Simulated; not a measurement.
# CoS2 monolayer: does it carry moments?

Several magnetic starts are tried on CoS2 monolayer.

Main program and level: unnamed code; PBEsol with U = 3.85 eV on Co d, ortho-atomic projectors; plane waves, U on orthogonalised atomic orbitals unless named otherwise, collinear spin, no spin–orbit coupling.

### 1. Set-up

The cell holds 3 atoms: 1 Co and 2 S. Its edges and angles: a = 3.210 Å, b = 3.210 Å, c = 17.539 Å, α = 90.0°, β = 90.0°, γ = 120.0°. It derives from CoS2. one layer cut from the bulk crystal, unrelaxed, 15 A of vacuum. Vacuum lies along c.

The cell comes from a database of computed structures, and need not be the one that the compound takes in experiment.

### 2. Probe run

One run in the crystal's own cell, under PBEsol with U = 3.85 eV on Co d, ortho-atomic projectors, shows which elements keep a moment. Transition or f elements with 0.3 μB or more enter the spin model; moments induced on other atoms do not.

The input, input.yaml:

```yaml
crystal:
  lattice:
    - [3.209725853, 0.0, 0.0]
    - [-1.604862926, 2.779704128, 0.0]
    - [0.0, 0.0, 17.538735]
  atoms:
    - { symbol: Co, position: [0.0, 0.0, 0.5], spin: 3.0 }
    - { symbol: S, position: [0.333333333, 0.666666667, 0.572375] }
    - { symbol: S, position: [0.666666667, 0.333333333, 0.427625] }
magnetization:
  spin_polarized: true
kpoints:
  mp_grid: { grid: [9, 9, 1] }
hamiltonian:
  xc: pbesol
  hubbard:
    sites: [{ species: Co, l: d, u_eff: 3.85 }]
    projectors: ortho-atomic
scf:
  occupations: { method: fermi_dirac, width: 0.05 }
output:
  eigenvalues: true
```

Launch:

```
$ dft run input.yaml --threads 4 --pin off --max-ram 8192MiB --backend cpu --events-out ev --progress --plain --runs-dir out
```

Numbers of over 12 decimals in the logs are rounded to 6 here.

What it wrote:

```text
Engine: dft, x86_64-unknown-linux-gnu
Pseudopotentials: kind: paw
Pseudopotential: Co, paw, valence charge 17, recommended cutoff 420 eV (normal), Co.paw
Pseudopotential: S, paw, valence charge 6, recommended cutoff 420 eV (normal), S.paw
Functional definition: PBEsol
  exchange = pbesol_x
  correlation = pbesol_c
Crystal: 3 atoms, lattice volume = 156.482 Å³
Basis set: ecut = 420 eV, 3119 PW (Γ)
Bands: 20, of which v1, the nominal top of the filled ones, is band 15 counted from 1 (14 counted from 0)
Symmetry: 12 space group operations
Space group: P-3m1 (ITA 164), of the structure as read, at distance tolerance 5.4e-5 Å
Magnetic group: BNS 164.85 (UNI 1315), of the structure as read, at distance tolerance 5.4e-5 Å
k-points: 12 of 81
Non-local potential: Co, projectors of the file, l = 0: 3, l = 1: 2, l = 2: 3, l = 3: 1
Non-local potential: S, projectors of the file, l = 0: 2, l = 1: 2, l = 2: 2
PAW form: soft (Blöchl's): semilocal exchange-correlation on the pseudo side does not see the compensation charge
PAW frozen core: Co, regenerated for the run's functional, and the local potential with it (the file was generated under x = pbe(κ = 0.804, μ = 0.219515), c = pbe(β = 0.066725))
PAW frozen core: S, regenerated for the run's functional, and the local potential with it (the file was generated under x = pbe(κ = 0.804, μ = 0.219515), c = pbe(β = 0.066725))
PAW one-centre angular grid: Co, 590 points (default); XC on 64 Gauss nodes
PAW one-centre angular grid: S, 110 points (default); XC on 64 Gauss nodes
Initial density: superposition of atomic densities (neutral atoms: chi_scale 0, normalization atom)
Starting moments: Σ|m| = 3 μB on 1 of 3 sites
Initial wavefunctions: pseudopotential atomic-orbital guess
Functional: x = pbesol(κ = 0.804, μ = 0.123457), c = pbesol(β = 0.046)
SCF iter   1: F=—  HF=-6859.758088 eV  |F-HF|=—  |Δ(HF+E_count)|=         —  Δρ=5.32e-2 (↑2.73e-2 ↓5.32e-2)  dr2=2.94e0  dr2_m=2.18e0  M=1.421 μB ∫|m|=1.822 μB  β_m=0.30  ethr=3.10e-3  ⟨swp⟩=10.0  Hψ=3334  notcnv=0
preconditioner: auto → none  [metal: Δε(μ)=0.046 eV  Ē_g=10.106 eV  σ=0.050 eV  W_gap=0.22  n_scr=10 (ndim 8)  ℏωp=13.6 eV  f_vac=0.649  D(μ)=2.55/eV (n_scr^D=8)  sad-step TF]
SCF iter   2: F=—  HF=-6860.074264 eV  |F-HF|=—  |Δ(HF+E_count)|=   3.16e-1  Δρ=3.50e-2 (↑3.50e-2 ↓1.48e-2)  dr2=8.88e-1  dr2_m=6.99e-1  M=1.636 μB ∫|m|=1.970 μB  β_m=0.30  ethr=3.10e-3  ⟨swp⟩=2.5  Hψ=934  notcnv=0  defer=13
SCF iter   3: F=—  HF=-6860.119203 eV  |F-HF|=—  |Δ(HF+E_count)|=   4.49e-2  Δρ=3.67e-2 (↑2.55e-2 ↓3.67e-2)  dr2=5.44e-1  dr2_m=1.32e0  M=1.112 μB ∫|m|=1.686 μB  β_m=0.30  ethr=3.06e-3  ⟨swp⟩=2.5  Hψ=903  notcnv=0  defer=13
[...]
SCF 1 converged in 29 iterations: F = -6861.080689 eV  dr2 = 6.76e-11
[...]
Starting moments: Σ|m| = 3 μB on 1 of 3 sites; this step starts from the density that it was given
[...]
an SCF towards Hund's moment on open shells that bore less, with the run's symmetry operations kept, reached no lower state that the run goes on to. This is no proof of a minimum
Symmetry: 1 space group operations
k-points: 41 of 81 (time reversal used)
[...]
an SCF from ferromagnetic starting moments (3.00, 0.00, 0.00 Bohr magnetons, atom by atom) was given up at its iteration 14, 1.48 meV above the state that the run had reached, since its moments had collapsed: that state stands; the SCF set out from the atoms and, under a Hubbard term, can stand on another filling of the shells than the run's state, so that by this SCF it is not known whether that order lies lower
WARN: the starting moments were not kept: the SCF closed with an absolute magnetisation of 1.7e-5 μB, where they sum to 3 μB in size (1 site). That is at most 0.1 of that sum. Measured as dr2_m measures the in/out step, that magnetisation stands 1.0e-10 eV from none, at or under the dr2_threshold of 1.0e-7 eV: it is no larger than a step whose dr2_m would equal this threshold. The system may hold no moment; this SCF  [...]
SCF converged after 29 iterations
Magnetization: 0.0000 μB (14.5000 up, 14.5000 down)
Absolute magnetization: 0.0000 μB (∫|ρ↑−ρ↓|, with the PAW one-centre terms)
Spin contamination: 0.0000 ħ² per cell (⟨S²⟩ above its minimum at these occupations)
Per-site moments (μB) at R_I (Å): [(-3.2389339422150537e-6, 0.926556), (3.2419737338311646e-6, 0.926556), (3.2419737338037804e-6, 0.926556)]
Free energy (F): -6861.080689 eV
Harris-Foulkes:  -6861.080689 eV  (|F-HF|=1.73e-11)
Internal energy: -6861.063808 eV  (E = F + TS)
E sigma→0 (E₀):  -6861.072248 eV
Entropy (-TS):   -0.016881 eV (-5.627 meV/atom)
Fermi energy:    -1.816627 eV
--- Per-component energies (eV) ---
  E_band       = -673.051748
  E_kinetic    = 666.698971
  E_local      = -20490.270594  (includes V_loc(G=0)·N_el)
  E_nonlocal   = 516.055545
  E_hartree    = 9760.809986
  E_xc         = -348.777045
  E_vxc        = -377.675422  (∫ρ·V_xc dr)
  E_hubbard    = 2.462149  (on-site DFT+U / exact-exchange correction)
  E_vhub       = -10.309416  (the Hubbard potential's part of the band-sum identity)
  E_paw        = -2652.117529  (= ΣΔE_a)
  E_vpaw       = -499.171966  (= ΣTr[D̂ρ^β])
  E_aug_tail   = 0.000078  (compensation charges beyond the density's cutoff)
  E_ewald      = 5683.762314
  E_core_change = 0.312318  (= ΣΔE_core)
  E_smearing   = -0.016881  (= −TS)
  E_closure    = 0.000000  (closes the sum)
  Σ components = -6861.080689   (vs F -6861.080689, Δ=0.00e0)
--- Band table (eV; the first three rows and the last of 24) ---
  k-point 0 ↑: bands = [... 11 lower, -2.7882, -2.4949, -0.8894, -0.8894, 1.4569, 1.4569, 4.0200, 4.3347, ... 1 higher]
  k-point 1 ↑: bands = [... 11 lower, -2.9348, -2.2138, -1.3694, -0.9892, 0.8027, 1.3160, 4.2702, 4.5561, ... 1 higher]
  k-point 2 ↑: bands = [... 11 lower, -3.2524, -2.0512, -2.0003, -1.3849, 0.1488, 1.1403, 4.9127, 5.1342, ... 1 higher]
  k-point 11 ↓: bands = [... 11 lower, -4.0894, -3.4882, -2.4835, -2.4835, 0.2942, 0.2942, 5.7268, 7.2489, ... 1 higher]
Occupation matrices written to <dir>
```

It took 9.7 s on 4 threads of AMD EPYC 9R14 (Zen 4), shared host; peak memory 0.63 GiB; 31 s of CPU time.

The column dr2 measures how far the density is from self-consistency, as an energy; F and HF (Harris–Foulkes) agree once it is small.

No atom keeps a moment above 0.05 μB.

The run ends non-magnetic; no element reaches 0.3 μB.

### 3. Parallel start

The parallel start is run again with a narrower occupation width, which is kinder to small moments.

input.yaml: that of step 2 with these lines changed.

```diff
@@ -19,3 +19,3 @@
 scf:
-  occupations: { method: fermi_dirac, width: 0.05 }
+  occupations: { method: fermi_dirac, width: 0.04 }
 output:
```

What it wrote:

```text
[...]
Crystal: 3 atoms, lattice volume = 156.482 Å³
Basis set: ecut = 420 eV, 3119 PW (Γ)
Bands: 20, of which v1, the nominal top of the filled ones, is band 15 counted from 1 (14 counted from 0)
Symmetry: 12 space group operations
[...]
k-points: 12 of 81
[...]
Starting moments: Σ|m| = 3 μB on 1 of 3 sites
[...]
SCF iter   1: F=—  HF=-6859.754468 eV  |F-HF|=—  |Δ(HF+E_count)|=         —  Δρ=5.32e-2 (↑2.73e-2 ↓5.32e-2)  dr2=2.94e0  dr2_m=2.17e0  M=1.424 μB ∫|m|=1.822 μB  β_m=0.30  ethr=3.10e-3  ⟨swp⟩=10.3  Hψ=3363  notcnv=0
[...]
SCF iter  30: F=-6861.077691 eV  HF=-6861.077691 eV  |F-HF|=2.63e-10  |Δ(HF+E_count)|=  1.25e-10  Δρ=2.19e-7 (↑1.96e-7 ↓2.19e-7)  dr2=3.19e-10  dr2_m=5.05e-12  M=-0.000 μB ∫|m|=0.000 μB  ethr=1.00e-12  ⟨swp⟩=1.0  Hψ=1268  notcnv=0
SCF 1 converged in 30 iterations: F = -6861.077691 eV  dr2 = 3.19e-10
[...]
Symmetry: 1 space group operations
k-points: 41 of 81 (time reversal used)
[...]
SCF converged after 30 iterations
Magnetization: -0.0000 μB (14.5000 up, 14.5000 down)
Absolute magnetization: 0.0000 μB (∫|ρ↑−ρ↓|, with the PAW one-centre terms)
[...]
Per-site moments (μB) at R_I (Å): [(2.5689303726295803e-6, 0.926556), (-1.7941034298164463e-6, 0.926556), (-1.794103429814562e-6, 0.926556)]
Free energy (F): -6861.077691 eV
[...]
Internal energy: -6861.067225 eV  (E = F + TS)
E sigma→0 (E₀):  -6861.072458 eV
Entropy (-TS):   -0.010466 eV (-3.489 meV/atom)
Fermi energy:    -1.818971 eV
[...]
--- Band table (eV; the first three rows and the last of 24) ---
  k-point 0 ↑: bands = [... 11 lower, -2.7897, -2.4959, -0.8915, -0.8915, 1.4549, 1.4549, 4.0203, 4.3349, ... 1 higher]
  k-point 1 ↑: bands = [... 11 lower, -2.9363, -2.2149, -1.3714, -0.9914, 0.8008, 1.3141, 4.2706, 4.5563, ... 1 higher]
  k-point 2 ↑: bands = [... 11 lower, -3.2541, -2.0524, -2.0021, -1.3871, 0.1471, 1.1385, 4.9129, 5.1344, ... 1 higher]
  k-point 11 ↓: bands = [... 11 lower, -4.0908, -3.4902, -2.4853, -2.4853, 0.2928, 0.2928, 5.7256, 7.2479, ... 1 higher]
Occupation matrices written to <dir>
```

The job ended after 8.7 s (4 threads; peak memory 0.65 GiB).

No atom keeps a moment above 0.05 μB.

The run ends non-magnetic.

### 4. Compensated q=(0,1/2,0) +− start

Some crystals lose a parallel moment but keep an opposed one, so this pattern is tried.

input.yaml, the sections that differ from step 3:

```yaml
crystal:
  lattice:
    - [3.209725853, 0.0, 0.0]
    - [-3.209725852, 5.559408256, 0.0]
    - [0.0, 0.0, 17.538735]
  atoms:
    - { symbol: Co, position: [0.0, 0.0, 0.5], spin: 3.0 }
    - { symbol: Co, position: [0.0, 0.5, 0.5], spin: -3.0 }
    - { symbol: S, position: [0.333333333, 0.3333333335, 0.572375] }
    - { symbol: S, position: [0.333333333, 0.8333333335, 0.572375] }
    - { symbol: S, position: [0.666666667, 0.1666666665, 0.427625] }
    - { symbol: S, position: [0.666666667, 0.6666666665, 0.427625] }
kpoints:
  mp_grid: { grid: [10, 5, 1] }
output:
  eigenvalues: true
  write_density: true
  write_potential: true
  elf: true
  volumetric_format: npy
# magnetization, hamiltonian, scf: as in step 3
```

What it wrote:

```text
[...]
Crystal: 6 atoms, lattice volume = 312.964 Å³
Basis set: ecut = 420 eV, 6179 PW (Γ)
Bands: 39, of which v1, the nominal top of the filled ones, is band 29 counted from 1 (28 counted from 0)
Symmetry: 4 space group operations
[...]
k-points: 18 of 50
[...]
Starting moments: Σ|m| = 6 μB on 2 of 6 sites
[...]
k-point 1 ↑: bands = [... 25 lower, -2.5363, -2.4839, -2.2567, -1.2985, -0.9705, 0.8156, 0.8996, 1.0927, ... 6 higher]
  k-point 2 ↑: bands = [... 25 lower, -2.1929, -2.0212, -1.8913, -1.8318, -1.2816, 0.1871, 0.3519, 1.0964, ... 6 higher]
  k-point 17 ↓: bands = [... 25 lower, -3.0552, -2.8894, -2.8894, -2.1350, -2.1349, -0.0117, -0.0117, 0.9050, ... 6 higher]
Occupation matrices written to <dir>
[key lines of the parts left out:]
SCF converged after 39 iterations
Magnetization: 0.0000 μB (29.0000 up, 29.0000 down)
Free energy (F): -13722.150623 eV
Fermi energy:    -1.814196 eV
```

The job ended after 47 s (4 threads; peak memory 1.4 GiB; 3 min of CPU time).

No atom keeps a moment above 0.05 μB.

The run ends non-magnetic.

### 5. What came out

```yaml
start_parallel: non-magnetic
start_compensated_q_0_1_over_2_0: non-magnetic
```

What this shows: CoS2 monolayer keeps no moment at this level from any start that finished.

[Logs and program files are shortened in this print: banners, set-up blocks, solver, clock and traceback lines can be left out without a mark of their own.]

[Logs are printed without paths, hosts, clocks, repeated set-up lines and the standing remarks that a program may print on its own settings, such as how far it seeks lower states.]

[Hosts, paths, dates, database ids (printed as entryN), source tags and the programs' standing remarks are cut or masked in the printed files.]

[Where a cell is said to come from a database of computed structures, the database is the Materials Project.]
